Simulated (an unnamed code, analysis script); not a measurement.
# NaNiTe2: E(M) from dE/dM

For NaNiTe2, rebuild E(M) from the holding fields alone, and find where a free run should settle.

Program: the unnamed code. Level of theory: PBEsol with U = 6 eV on Ni d (ortho-atomic projectors), PAW set soft_1 (files made for PBE). Results are calculated unless marked as measured.

## 1. The starting structure

It takes space group R-3m (No. 166, trigonal). The conventional cell has a = 3.696 Å, b = 3.696 Å, c = 19.906 Å, α = 90.00°, β = 90.00°, γ = 120.00°. Nearest to Na lie 6 Te at 2.89 Å. Nearest to Ni lie 6 Te at 2.54 Å. Te has 3 Ni at 2.54 Å and 3 Na at 2.89 Å nearest. Invented: NaVS2 (R-3m) with Ni for V, Te for S. Farther neighbours and most contacts between anions are not listed.

The cell was made by swapping elements in a known structure type, so the compound is hypothetical in this form.

## 2. One of the runs

Contents of input.yaml:

```yaml
crystal:
  lattice:
    - [1.847861, 1.066863, 6.635427]
    - [-1.847861, 1.066863, 6.635427]
    - [0.0, -2.133726, 6.635427]
  atoms:
    - { symbol: Na, position: [0.5, 0.5, 0.5] }
    - { symbol: Ni, position: [0.0, 0.0, 0.0], spin: 0.214 }
    - { symbol: Te, position: [0.26437887, 0.26437887, 0.26437887] }
    - { symbol: Te, position: [0.73562113, 0.73562113, 0.73562113] }
magnetization:
  spin_polarized: true
  initial_magnetization: 0.214
  spin_locking: { lock_magnetization: hard }
kpoints:
  mp_grid: { grid: [12, 12, 12] }
hamiltonian:
  xc: pbesol
  hubbard:
    projectors: ortho-atomic
    sites: [{ species: Ni, l: d, u_eff: 6.0 }]
  pseudopotentials: { kind: paw, paw: { folder: soft_1 }, xc_functional: pbe }
scf:
  occupations: { method: fermi_dirac, width: 0.05 }
  max_iter: 120
  convergence: { dr2_threshold: 1.0e-08 }
basis:
  ecutwfc: 420.0
```

The run is started by

```sh
$ dft run input.yaml --threads 1 --pin off --max-ram 2560MiB --backend cpu --events-out ev --progress --plain --runs-dir out
```

Numbers of over 12 decimals in the logs are rounded to 6 here.

The program printed:

```text
[...]
E_vhub       = -22.760078  (the Hubbard potential's part of the band-sum identity)
  E_paw        = -11102.668159  (= ΣΔE_a)
  E_vpaw       = -1504.508127  (= ΣTr[D̂ρ^β])
  E_aug_tail   = 0.001089  (compensation charges beyond the density's cutoff)
  E_ewald      = -6325.297249
  E_core_change = 1.001606  (= ΣΔE_core)
  E_smearing   = -0.019258  (= −TS)
  E_closure    = -0.000000  (closes the sum)
  Σ components = -21082.587472   (vs F -21082.587472, Δ=0.00e0)
Occupation matrices written to <dir>
[key lines of the parts left out:]
SCF converged after 14 iterations
Magnetization: 0.2140 μB (29.6070 up, 29.3930 down)
Free energy (F): -21082.587472 eV
Fermi energy:    12.076995 (↑ 12.046523, ↓ 12.107468) eV
```

Wall time 2.8 min (1 thread of Arm Neoverse V1, shared host); peak memory 2 GiB.

## 3. The table

The runs differ in the fixed total moment M alone. Energies count from a run without spin. The field is B = (E_F↑ − E_F↓)/2μB.

| M (μB a cell) | E (meV a cell) | B (T) |
| --- | --- | --- |
| 0.214 | -3.55 | -526 |
| 0.429 | -11.82 | -754 |
| 0.643 | -20.88 | -640 |
| 0.857 | -25.40 | 28 |
| 1.071 | -17.38 | 1324 |
| 1.286 | ? | 3146 |
| 1.5 | 63.44 | 5916 |

Wanted: E at M = 1.286 μB.

## 4. The relation

Moving δN electrons from the down to the up channel costs (E_F↑ − E_F↓) δN and raises M by 2 μB δN, so dE/dM = (E_F↑ − E_F↓)/2μB = B, and one tesla is 0.05788 meV per μB. Between neighbours the trapezoid rule gives ΔE ≈ ½ (B₁ + B₂) ΔM × 0.05788:

| from M | to M | ΔE by the rule (meV) | ΔE of the runs (meV) |
| --- | --- | --- | --- |
| 0.214 | 0.429 | -7.96 | -8.28 |
| 0.429 | 0.643 | -8.63 | -9.06 |
| 0.643 | 0.857 | -3.79 | -4.52 |
| 0.857 | 1.071 | 8.38 | 8.02 |
| 1.071 | 1.286 | 27.82 | ? |
| 1.286 | 1.5 | 56.13 | ? |

So E(1.286) ≈ -17.38 + ½ × (1324 + 3146) × 0.215 × 0.05788 = 10.44 meV.

## 5. Where the field vanishes

B changes sign from negative to positive between 0.643 and 0.857 μB, a minimum of E. Linear interpolation puts B = 0 at M = 0.643 + 640 × 0.214 / 668 = 0.848 μB.

## 6. What came out

```yaml
predicted_energy: 10.4 meV
computed_energy: 9.81 meV
moment_at_b_0_by_hand_and_by_a_free_run: 0.848 and 0.851 μB
```

**Reading.** The rule predicts 10.44 meV, and the run gave 9.813 meV; the trapezoid rule takes B as linear between the points. A free run settled at 0.851 μB, against 0.848 μB by hand. Only parallel starts were used; spin–orbit coupling and spin fluctuations are left out. Energies are free energies at a smearing of 0.05 eV, and with partly filled levels differences shift, at times strongly, as the smearing goes to zero.

[Logs and program files are shortened in this print: banners, set-up blocks, solver, clock and traceback lines can be left out without a mark of their own.]

[Logs are printed without paths, hosts, clocks, repeated set-up lines and the standing remarks that a program may print on its own settings, such as how far it seeks lower states.]

[Hosts, paths, dates, database ids (printed as entryN), source tags and the programs' standing remarks are cut or masked in the printed files.]
